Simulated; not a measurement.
## Lattice dynamics of LuN (Fm-3m)

Wanted: phonon frequencies of LuN (Fm-3m) and what follows from them.

Program: an electronic-structure code. Level of theory: DFT PBEsol, scalar-relativistic, plane waves, PAW; PAW set soft_1. Results are calculated unless marked as measured.

## Step 1: The structure

The structure is cubic, space group Fm-3m (No. 225). Conventional cell: a = 4.766 Å, b = 4.766 Å, c = 4.766 Å, α = 90.00°, β = 90.00°, γ = 90.00°. Nearest to Lu lie 6 N at 2.38 Å. Nearest to N lie 6 Lu at 2.38 Å. Farther neighbours and most contacts between anions are not listed.

## Step 2: Relaxation

Harmonic phonons are second derivatives at a point where the forces vanish, and they are wanted at zero stress, so atoms and cell are relaxed first.

The input, input.yaml:

```yaml
crystal:
  lattice:
    - [0.0, 2.383, 2.383]
    - [2.383, 0.0, 2.383]
    - [2.383, 2.383, 0.0]
  atoms:
    - { symbol: Lu, position: [0.0, 0.0, 0.0] }
    - { symbol: "N", position: [0.5, 0.5, 0.5] }
kpoints:
  mp_grid: { grid: [16, 16, 16] }
hamiltonian:
  xc: pbesol
  pseudopotentials: { kind: paw, paw: { folder: soft_1 }, xc_functional: pbe }
scf:
  occupations: { method: gaussian, width: 0.1 }
output:
  forces: true
  stress: true
  eigenvalues: true
  write_density: true
  write_potential: true
  elf: true
  volumetric_format: npy
relax:
  adjacent_minimum: "off"
  f_tol: 0.005
  max_steps: 80
  cell: { stress_tol: 0.05 }
```

The run is started by

```
$ dft run input.yaml --threads 4 --pin off --max-ram 10240MiB --backend cpu --events-out ev --progress --plain --runs-dir out
```

Numbers of over 12 decimals in the logs are rounded to 6 here.

What it wrote:

```text
Engine: dft, aarch64-unknown-linux-gnu
Pseudopotentials: kind: paw
Pseudopotential: Lu, paw, valence charge 25, recommended cutoff 420 eV (normal), soft_1/Lu.paw
Pseudopotential: N, paw, valence charge 5, recommended cutoff 420 eV (normal), soft_1/N.paw
Functional definition: PBEsol
  exchange = pbesol_x
  correlation = pbesol_c
Crystal: 2 atoms, lattice volume = 27.065 Å³
Basis set: ecut = 420 eV, 531 PW (Γ), exchange–correlation on 48×48×48 points (8 copies of the dense FFT grid, shifted against one another)
Bands: 19, of which v1, the nominal top of the filled ones, is band 15 counted from 1 (14 counted from 0)
Symmetry: 48 space group operations
Space group: Fm-3m (ITA 225), of the structure as read, at distance tolerance 3.0e-5 Å
k-points: 145 of 4096
Non-local potential: Lu, projectors of the file, l = 0: 3, l = 1: 2, l = 2: 2, l = 3: 3
Non-local potential: N, projectors of the file, l = 0: 2, l = 1: 2, l = 2: 1
PAW form: soft (Blöchl's): semilocal exchange-correlation on the pseudo side does not see the compensation charge
PAW frozen core: Lu, regenerated for the run's functional, and the local potential with it (the file was generated under x = pbe(κ = 0.804, μ = 0.219515), c = pbe(β = 0.066725))
PAW frozen core: N, regenerated for the run's functional, and the local potential with it (the file was generated under x = pbe(κ = 0.804, μ = 0.219515), c = pbe(β = 0.066725))
PAW one-centre angular grid: Lu, 590 points (default); XC on 64 Gauss nodes
PAW one-centre angular grid: N, 110 points (default); XC on 64 Gauss nodes
Initial density: superposition of atomic densities (chi_scale 0.1, normalization cell, long waves kept (reshape's long-wave potential 0.00 eV rms))
Initial wavefunctions: pseudopotential atomic-orbital guess
Functional: x = pbesol(κ = 0.804, μ = 0.123457), c = pbesol(β = 0.046)
SCF iter   1: F=—  HF=-14994.503470 eV  |F-HF|=—  |Δ(HF+E_count)|=         —  Δρ=4.91e-2  dr2=4.67e-1  ethr=3.10e-3  ⟨swp⟩=5.1  Hψ=15712  notcnv=0
preconditioner: auto → none  [insulator: Δε(μ)=0.143 eV  Ē_g=14.627 eV  σ=0.100 eV  W_gap=0.69  n_scr=14 (ndim 8)  ℏωp=37.8 eV  f_vac=0.000  D(μ)=0.01/eV (n_scr^D=0)  ε∞_Penn≈7.7]
SCF iter   2: F=—  HF=-14994.428111 eV  |F-HF|=—  |Δ(HF+E_count)|=   7.54e-2  Δρ=2.26e-2  dr2=8.01e-2  ethr=1.56e-3  ⟨swp⟩=3.3  Hψ=7072  notcnv=0
SCF iter   3: F=—  HF=-14994.432808 eV  |F-HF|=—  |Δ(HF+E_count)|=   4.70e-3  Δρ=6.60e-3  dr2=8.35e-3  ethr=2.67e-4  ⟨swp⟩=3.5  Hψ=6234  notcnv=0
SCF iter   4: F=—  HF=-14994.420406 eV  |F-HF|=—  |Δ(HF+E_count)|=   1.24e-2  Δρ=1.85e-3  dr2=4.18e-4  ethr=2.78e-5  ⟨swp⟩=3.1  Hψ=8403  notcnv=0
SCF iter   5: F=—  HF=-14994.420412 eV  |F-HF|=—  |Δ(HF+E_count)|=   6.49e-6  Δρ=2.68e-4  dr2=1.90e-5  ethr=1.39e-6  ⟨swp⟩=2.5  Hψ=5150  notcnv=0
SCF iter   6: F=—  HF=-14994.420409 eV  |F-HF|=—  |Δ(HF+E_count)|=   3.41e-6  Δρ=4.71e-5  dr2=2.92e-7  ethr=6.34e-8  ⟨swp⟩=2.7  Hψ=5631  notcnv=0
SCF iter   7: F=-14994.420409 eV  HF=-14994.420409 eV  |F-HF|=1.59e-8  |Δ(HF+E_count)|=   3.35e-8  Δρ=1.21e-5  dr2=2.08e-8  ethr=3.33e-10  ⟨swp⟩=14.7  Hψ=30123  notcnv=0
SCF 1 converged in 7 iterations: F = -14994.420409 eV  dr2 = 2.08e-8
  Residual-converged pass: ⟨swp⟩=1.0  Hψ=3340  notcnv=0  max |occ|·‖R‖ = 7.1e-9 eV (tolerance 1.0e-8 eV)  dr2=2.08e-8  dr2_onsite=1.64e-8  max |Δocc| = 3.3e-11
  greatest PAW one-centre occupation: 0.998 electrons in one spin orbital (limit 2), on the Lu atom at site 0 (counted from 0), in its partial waves of l = 0
relax step   1: F+E_penalty+E_count = -14994.42040864 eV  Δ(F+E_penalty+E_count) = +0.000e0 eV  max|allowed force component| = 4.549e-29 eV/Å  Δτ_max = 0.0000 Å  P = -6.906 GPa  Ω = 27.065 Å³  (7 SCF iters, dr2 threshold 1.00e-7 eV, accepted)
Crystal: 2 atoms, lattice volume = 25.298 Å³
Initial density: handed on by an earlier stage of this run
Initial wavefunctions: those handed on with the density
iter 1 solved again at ethr=4.15e-5 eV; its pass at ethr=3.10e-3 eV (dr2=1.25e-2 eV) is discarded
SCF iter   1: F=—  HF=-14994.439352 eV  |F-HF|=—  |Δ(HF+E_count)|=         —  Δρ=8.03e-3  dr2=1.23e-2  ethr=4.15e-5  ⟨swp⟩=2.2  Hψ=22054  notcnv=0
preconditioner: auto → Kerker (q_TF=auto, 2.807 Å⁻¹)  [metal: Δε(μ)=0.101 eV  Ē_g=14.512 eV  σ=0.100 eV  W_gap=0.49  n_scr=14 (ndim 8)  ℏωp=39.1 eV  f_vac=0.000  D(μ)=0.07/eV (n_scr^D=0)]
SCF iter   2: F=—  HF=-14994.436652 eV  |F-HF|=—  |Δ(HF+E_count)|=   2.70e-3  Δρ=1.84e-3  dr2=7.30e-4  ethr=4.11e-5  ⟨swp⟩=3.6  Hψ=6715  notcnv=0
SCF iter   3: F=—  HF=-14994.436056 eV  |F-HF|=—  |Δ(HF+E_count)|=   5.96e-4  Δρ=2.04e-3  dr2=4.84e-4  ethr=2.43e-6  ⟨swp⟩=3.2  Hψ=7053  notcnv=0
SCF iter   4: F=—  HF=-14994.435897 eV  |F-HF|=—  |Δ(HF+E_count)|=   1.59e-4  Δρ=1.05e-3  dr2=1.89e-4  ethr=1.61e-6  ⟨swp⟩=2.1  Hψ=5335  notcnv=0
SCF iter   5: F=—  HF=-14994.435868 eV  |F-HF|=—  |Δ(HF+E_count)|=   2.93e-5  Δρ=3.04e-4  dr2=2.52e-5  ethr=6.31e-7  ⟨swp⟩=2.8  Hψ=4970  notcnv=0
SCF iter   6: F=—  HF=-14994.435861 eV  |F-HF|=—  |Δ(HF+E_count)|=   6.99e-6  Δρ=1.42e-4  dr2=2.28e-6  ethr=8.39e-8  ⟨swp⟩=2.1  Hψ=4879  notcnv=0
SCF iter   7: F=—  HF=-14994.435862 eV  |F-HF|=—  |Δ(HF+E_count)|=   8.66e-7  Δρ=2.47e-5  dr2=1.03e-7  ethr=6.67e-10  ⟨swp⟩=12.8  Hψ=31857  notcnv=0
SCF iter   8: F=-14994.435862 eV  HF=-14994.435862 eV  |F-HF|=9.33e-10  |Δ(HF+E_count)|=   8.63e-8  Δρ=7.44e-6  dr2=8.04e-9  ethr=3.43e-10  ⟨swp⟩=12.6  Hψ=28539  notcnv=0
SCF 2 converged in 8 iterations: F = -14994.435862 eV  dr2 = 8.04e-9
  Residual-converged pass: ⟨swp⟩=1.0  Hψ=3342  notcnv=0  max |occ|·‖R‖ = 7.1e-9 eV (tolerance 1.0e-8 eV)  dr2=8.04e-9  dr2_onsite=1.57e-9  max |Δocc| = 1.4e-11
relax step   2: F+E_penalty+E_count = -14994.43586180 eV  Δ(F+E_penalty+E_count) = -1.545e-2 eV  max|allowed force component| = 2.603e-29 eV/Å  Δτ_max = 0.0000 Å  P = +5.296 GPa  Ω = 25.298 Å³  energy of the carried Pulay correction = +2.816e-3 eV  (8 SCF iters, dr2 threshold 2.00e-7 eV, accepted)
Crystal: 2 atoms, lattice volume = 26.036 Å³
iter 1 solved again at ethr=8.18e-6 eV; its pass at ethr=3.10e-3 eV (dr2=2.45e-3 eV) is discarded
SCF iter   1: F=—  HF=-14994.446611 eV  |F-HF|=—  |Δ(HF+E_count)|=         —  Δρ=3.65e-3  dr2=2.69e-3  ethr=8.18e-6  ⟨swp⟩=2.5  Hψ=20538  notcnv=0
preconditioner: auto → none  [insulator: Δε(μ)=0.128 eV  Ē_g=14.490 eV  σ=0.100 eV  W_gap=0.57  n_scr=14 (ndim 8)  ℏωp=38.5 eV  f_vac=0.000  D(μ)=0.07/eV (n_scr^D=0)  ε∞_Penn≈8.1]
SCF iter   2: F=—  HF=-14994.445975 eV  |F-HF|=—  |Δ(HF+E_count)|=   6.36e-4  Δρ=6.85e-4  dr2=1.12e-4  ethr=8.18e-6  ⟨swp⟩=2.9  Hψ=6258  notcnv=0
SCF iter   3: F=—  HF=-14994.445888 eV  |F-HF|=—  |Δ(HF+E_count)|=   8.64e-5  Δρ=5.77e-4  dr2=4.21e-5  ethr=3.75e-7  ⟨swp⟩=3.2  Hψ=6608  notcnv=0
SCF iter   4: F=—  HF=-14994.445869 eV  |F-HF|=—  |Δ(HF+E_count)|=   1.90e-5  Δρ=1.05e-4  dr2=1.81e-6  ethr=1.40e-7  ⟨swp⟩=2.8  Hψ=6210  notcnv=0
SCF iter   5: F=—  HF=-14994.445870 eV  |F-HF|=—  |Δ(HF+E_count)|=   2.55e-7  Δρ=2.23e-5  dr2=3.92e-8  ethr=6.05e-9  ⟨swp⟩=2.7  Hψ=4987  notcnv=0
SCF iter   6: F=-14994.445870 eV  HF=-14994.445870 eV  |F-HF|=5.38e-10  |Δ(HF+E_count)|=   4.10e-8  Δρ=2.58e-6  dr2=1.36e-9  ethr=1.31e-10  ⟨swp⟩=14.2  Hψ=29110  notcnv=0
SCF 3 converged in 6 iterations: F = -14994.445870 eV  dr2 = 1.36e-9
relax step   3: F+E_penalty+E_count = -14994.44586973 eV  Δ(F+E_penalty+E_count) = -1.001e-2 eV  max|allowed force component| = 3.287e-29 eV/Å  Δτ_max = 0.0000 Å  P = -0.300 GPa  Ω = 26.036 Å³  energy of the carried Pulay correction = +1.617e-3 eV  (6 SCF iters, dr2 threshold 2.00e-7 eV, accepted)
[...]
relax step   4: F+E_penalty+E_count = -14994.44597446 eV  Δ(F+E_penalty+E_count) = -1.047e-4 eV  max|allowed force component| = 2.087e-30 eV/Å  Δτ_max = 0.0000 Å  P = -0.012 GPa  Ω = 25.995 Å³  energy of the carried Pulay correction = +1.682e-3 eV  (6 SCF iters, dr2 threshold 2.00e-7 eV, accepted)
[...]
relax step   5: F+E_penalty+E_count = -14994.44449829 eV  Δ(F+E_penalty+E_count) = +1.476e-3 eV  max|allowed force component| = 2.925e-30 eV/Å  Δτ_max = 0.0000 Å  P = -0.073 GPa  Ω = 25.995 Å³  stress off target by 7.34e-2 GPa  SCF on the basis re-selected at this cell (its energy is not comparable with the rows above)  (6 SCF iters)
[...]
relax step   6: F+E_penalty+E_count = -14994.44451883 eV  Δ(F+E_penalty+E_count) = -2.053e-5 eV  max|allowed force component| = 4.043e-30 eV/Å  Δτ_max = 0.0000 Å  P = +0.000 GPa  Ω = 25.985 Å³  energy of the carried Pulay correction = +1.817e-5 eV  (6 SCF iters, accepted)
iter 1 solved again at ethr=1.80e-8 eV; its pass at ethr=3.10e-3 eV (dr2=5.40e-6 eV) is discarded
SCF iter   1: F=—  HF=-14994.444497 eV  |F-HF|=—  |Δ(HF+E_count)|=         —  Δρ=1.65e-6  dr2=1.02e-10  ethr=1.80e-8  ⟨swp⟩=6.1  Hψ=30643  notcnv=0
eigensolver tolerance schedule: the retry pair's looser diagonalisation over-reported the residual by 52801.59 of it (diagonalisation noise at 0.44 of the residual, at the tolerance the schedule requests for it); recorded, not acted on — ethr = c·dr2/N_el stays at c = 1.0e-1
SCF iter   2: F=—  HF=-14994.444498 eV  |F-HF|=—  |Δ(HF+E_count)|=   4.33e-7  Δρ=7.86e-7  dr2=2.42e-11  ethr=1.00e-12  ⟨swp⟩=5.1  Hψ=10428  notcnv=0
iter 3 did not close the SCF: its close was put off for the readings that it lacked (scf_convergence_deferred on its scf_iter line)
SCF iter   3: F=-14994.444498 eV  HF=-14994.444498 eV  |F-HF|=7.28e-12  |Δ(HF+E_count)|=  3.82e-11  Δρ=3.60e-7  dr2=3.87e-12  ethr=1.00e-12  ⟨swp⟩=1.8  Hψ=3627  notcnv=0
iter 4 did not close the SCF: its close was put off for the readings that it lacked (scf_convergence_deferred on its scf_iter line)
SCF iter   4: F=-14994.444498 eV  HF=-14994.444498 eV  |F-HF|=3.64e-12  |Δ(HF+E_count)|=  1.09e-11  Δρ=7.39e-8  dr2=7.16e-13  ethr=1.00e-12  ⟨swp⟩=1.0  Hψ=2755  notcnv=0
iter 5 did not close the SCF: its close was put off for the readings that it lacked (scf_convergence_deferred on its scf_iter line)
SCF iter   5: F=-14994.444498 eV  HF=-14994.444498 eV  |F-HF|=3.64e-12  |Δ(HF+E_count)|=    0.00e0  Δρ=2.99e-8  dr2=7.72e-14  ethr=1.00e-12  ⟨swp⟩=1.0  Hψ=2756  notcnv=0
iter 6 did not close the SCF: its close was put off for the readings that it lacked (scf_convergence_deferred on its scf_iter line)
SCF iter   6: F=-14994.444498 eV  HF=-14994.444498 eV  |F-HF|=1.82e-12  |Δ(HF+E_count)|=    0.00e0  Δρ=1.02e-8  dr2=5.78e-15  ethr=1.00e-12  ⟨swp⟩=1.0  Hψ=2767  notcnv=0
SCF iter   7: F=-14994.444498 eV  HF=-14994.444498 eV  |F-HF|=3.64e-12  |Δ(HF+E_count)|=    0.00e0  Δρ=6.68e-9  dr2=4.35e-15  ethr=1.00e-12  ⟨swp⟩=6.5  Hψ=16713  notcnv=0
SCF 7 converged in 7 iterations: F = -14994.444498 eV  dr2 = 4.35e-15
relax step   7: F+E_penalty+E_count = -14994.44449765 eV  Δ(F+E_penalty+E_count) = +2.117e-5 eV  max|allowed force component| = 3.221e-30 eV/Å  Δτ_max = 0.0000 Å  P = -0.000 GPa  Ω = 25.985 Å³  stress off target by 3.49e-4 GPa  SCF on the basis re-selected at this cell (its energy is not comparable with the rows above)  (7 SCF iters)
basis re-selected at this cell: Δ(F+E_penalty+E_count) = +2.117e-5 eV, ΔP = -0.001 GPa vs the last step (what re-selecting the basis moved, of the pressure what is left beyond the Pulay correction that the steps carried, after the strain that the cell walked since its last selection, with what the two solves' SCF thresholds leave and, on support functions, any second-order correction that the steps lacked; it is no m [...]
SCF converged after 7 iterations
Free energy (F): -14994.444498 eV
Harris-Foulkes:  -14994.444498 eV  (|F-HF|=3.64e-12)
Internal energy: -14994.444171 eV  (E = F + TS)
E sigma→0 (E₀):  -14994.444334 eV
Entropy (-TS):   -0.000327 eV (-0.164 meV/atom)
Fermi energy:    17.217661 eV
--- Per-component energies (eV) ---
  E_band       = 171.536319
  E_kinetic    = 552.169289
  E_local      = -6164.348066  (includes V_loc(G=0)·N_el)
  E_nonlocal   = 717.588392
  E_hartree    = 2570.661791
  E_xc         = -268.366142
  E_vxc        = -331.274991  (∫ρ·V_xc dr)
  E_paw        = -7422.646956  (= ΣΔE_a)
  E_vpaw       = 256.077282  (= ΣTr[D̂ρ^β])
  E_aug_tail   = 0.000835  (compensation charges beyond the density's cutoff)
  E_ewald      = -4980.723298
  E_core_change = 1.219983  (= ΣΔE_core)
  E_smearing   = -0.000327  (= −TS)
  E_closure    = -0.000000  (closes the sum)
  Σ components = -14994.444498   (vs F -14994.444498, Δ=0.00e0)
--- Forces (eV/Å), atoms counted from 1 ---
  atom   1  Lu    -0.00000000     0.00000000    -0.00000000
  atom   2  N      0.00000000    -0.00000000     0.00000000
  max |Σ_I F_I| component: 5.13e-30 eV/Å
--- Stress (GPa, compression-positive) ---
       -0.000349      -0.000000      -0.000000
       -0.000000      -0.000349      -0.000000
       -0.000000      -0.000000      -0.000349
  P = ⅓ Tr σ = -0.0003 GPa (-0.003 kbar)
--- Band table (eV; the first three rows and the last of 145) ---
  k-point 0: bands = [... 11 lower, 14.1374, 17.3164, 17.3164, 17.3164, 20.3995, 20.3995, 20.3995, 20.8840]
  k-point 1: bands = [... 11 lower, 14.1376, 16.9777, 17.1401, 17.1401, 20.4484, 20.5226, 20.5226, 21.1910]
  k-point 2: bands = [... 11 lower, 14.1381, 16.2343, 16.7069, 16.7069, 20.5288, 20.8608, 20.8608, 21.9457]
  k-point 144: bands = [... 11 lower, 14.1265, 14.8177, 14.9607, 14.9607, 21.4806, 21.4806, 25.6938, 26.2944]
--- Relaxed structure (5 steps of the walk, 5 accepted, 2 SCFs on fresh bases) ---
  F+E_penalty+E_count = -14994.44449765 eV   max|allowed force component| = 3.221e-30 eV/Å   (the final SCF, on the basis selected at the relaxed cell)
  cell:  # Å, volume = 25.9847 Å³
    - [0, 2.350873, 2.350873]
    - [2.350873, 0, 2.350873]
    - [2.350873, 2.350873, 0]
  atoms:
    - { symbol: Lu, position: [0, 0, 0] }
    - { symbol: N, position: [0.5, 0.5, 0.5] }
```

The job ended after 15 s (4 threads of Arm Neoverse V2, shared host; peak memory 0.44 GiB; 36 s of CPU time).

The steps of the relaxation:

```
step  energy less that of the first step (eV)  largest force component (eV/Å)  pressure (GPa)  volume (Å³)
   1                                   0.0000                          0.0000           -6.91        27.06
   2                                  -0.0155                          0.0000            5.30        25.30
   3                                  -0.0255                          0.0000           -0.30        26.04
   4                                  -0.0256                          0.0000           -0.01        26.00
  5*                                  -0.0241                          0.0000           -0.07        26.00
   6                                  -0.0241                          0.0000            0.00        25.98
  7*                                  -0.0241                          0.0000            0.00        25.98
```

Relaxation steps marked * repeat the geometry before them on a plane-wave basis chosen anew for their cell, so energy and pressure can jump there.

Forces are held to the 48 operations that the run works with; a distortion that breaks them can't arise in this run.

| conventional cell, symmetrised | before | after | change |
| --- | --- | --- | --- |
| a (Å) | 4.766 | 4.702 | -1.3 % |
| b (Å) | 4.766 | 4.702 | -1.3 % |
| c (Å) | 4.766 | 4.702 | -1.3 % |
| volume (Å³/atom) | 13.53 | 12.99 | -4.0 % |

The relaxed structure:

```xyz
2
Lattice="0.0000 2.3509 2.3509 2.3509 0.0000 2.3509 2.3509 2.3509 0.0000" Properties=species:S:1:pos:R:3 pbc="T T T"
Lu    0.0000    0.0000    0.0000
N     2.3509    2.3509    2.3509
```

Numbers from this step:

| Item | Value |
| --- | --- |
| pressure | -3.49e-4 GPa |
| volume per atom | 12.99 Å³ |
| gap on the k-mesh | 0 eV |

ELF in the ac plane of the conventional cell at fractional y = 0.000, with atoms of Lu and N within 0.2 Å of it. It is the smooth field of the valence electrons, not physical close to the nuclei.

Ten even steps from '_' (0.09) to '@' (0.85), each cell a mean:
```
@@@@**..++@@++==%%%%::--@@@@
@@%%--__==%%@@@@@@##....**@@
==::____::==++++++--____..--
::::..______......______..::
%%%%**..__--**##++..__--##%%
##@@%%::::%%@@@@@@++..++@@%%
..##%%::==@@@@%%@@##..++@@==
==%%%%::--@@@@@@@@**..++@@++
@@@@##....**@@@@%%--__==%%@@
++++--____..--==::____::==++
....______..::::::..______..
##++..__--##%%%%%%**..__--**
@@@@++..++@@%%##@@%%::::%%@@
%%@@##..++@@==..##%%::==@@@@
```
Columns run along a (4.7 Å), rows up along c (4.7 Å), edges of the conventional cell, whose origin can differ from the input's. Atoms in or near the plane, at fractional coordinates: Lu at (0.00, 0.00), Lu at (0.50, 0.50), N at (0.50, 0.00), N at (0.00, 0.50).

Valence density in the ac plane of the conventional cell at fractional y = 0.000, with atoms of Lu and N within 0.2 Å of it. It is the smooth field of the valence electrons, not physical close to the nuclei.

Values in e/Å³, 14 rows by 14 columns, each cell a mean:
```
30 12  2  0  1  1  3  3  2  1  0  1  6 22
 7  3  1  0  0  1  1  2  1  0  0  0  2  6
 1  1  0  0  0  0  1  1  0  0  0  0  0  1
 0  0  0  0  0  0  0  1  0  0  0  0  0  0
 1  1  0  0  0  1  2  3  1  0  0  0  0  1
 3  2  1  0  1  3 12 16  7  1  0  0  1  2
 3  3  1  0  1  7 30 42 16  3  1  1  2  3
 3  2  1  0  1  6 22 30 12  2  0  1  1  3
 2  1  0  0  0  2  6  7  3  1  0  0  1  1
 1  0  0  0  0  0  1  1  1  0  0  0  0  1
 1  0  0  0  0  0  0  0  0  0  0  0  0  0
 3  1  0  0  0  0  1  1  1  0  0  0  1  2
16  7  1  0  0  1  2  3  2  1  0  1  3 12
42 16  3  1  1  2  3  3  3  1  0  1  7 30
```
Columns run along a (4.7 Å), rows up along c (4.7 Å), edges of the conventional cell, whose origin can differ from the input's. Atoms in or near the plane, at fractional coordinates: Lu at (0.00, 0.00), Lu at (0.50, 0.50), N at (0.50, 0.00), N at (0.00, 0.50).

Electrostatic potential energy in the ac plane of the conventional cell at fractional y = 0.000, with atoms of Lu and N within 0.2 Å of it. With pseudopotentials it is smooth inside the atoms' cores, unlike the true potential.

Values in eV, 14 rows by 14 columns, each cell a mean:
```
-69 -52 -14  10  16   0 -27 -34 -15  12  15   1 -33 -65
-39 -23   1  14  18  15   0  -5   8  18  16   9 -11 -33
 -1   5  12  16  18  18  16  16  17  18  18  15   9   1
 14  15  17  18  16  14  10   9  12  15  17  18  16  15
 10  16  18  17  12   1 -14 -18  -7   7  15  18  18  12
-21  -5  16  15   5 -23 -52 -59 -39  -7  12  17   8 -15
-39 -21  10  14  -1 -39 -69 -70 -59 -18   9  16  -5 -34
-34 -15  12  15   1 -33 -65 -69 -52 -14  10  16   0 -27
 -5   8  18  16   9 -11 -33 -39 -23   1  14  18  15   0
 16  17  18  18  15   9   1  -1   5  12  16  18  18  16
  9  12  15  17  18  16  15  14  15  17  18  16  14  10
-18  -7   7  15  18  18  12  10  16  18  17  12   1 -14
-59 -39  -7  12  17   8 -15 -21  -5  16  15   5 -23 -52
-70 -59 -18   9  16  -5 -34 -39 -21  10  14  -1 -39 -69
```
Columns run along a (4.7 Å; values clipped at the 3rd and 97th percentile), rows up along c (4.7 Å), edges of the conventional cell, whose origin can differ from the input's. Atoms in or near the plane, at fractional coordinates: Lu at (0.00, 0.00), Lu at (0.50, 0.50), N at (0.50, 0.00), N at (0.00, 0.50).

In this step the volume went from 13.53 to 12.99 Å³/atom.

(Part 1 of 3 ends here.)

[Logs are printed without paths, hosts, clocks, repeated set-up lines and the standing remarks that a program may print on its own settings, such as how far it seeks lower states.]

[Hosts, paths, dates, database ids (printed as entryN), source tags and the programs' standing remarks are cut or masked in the printed files.]
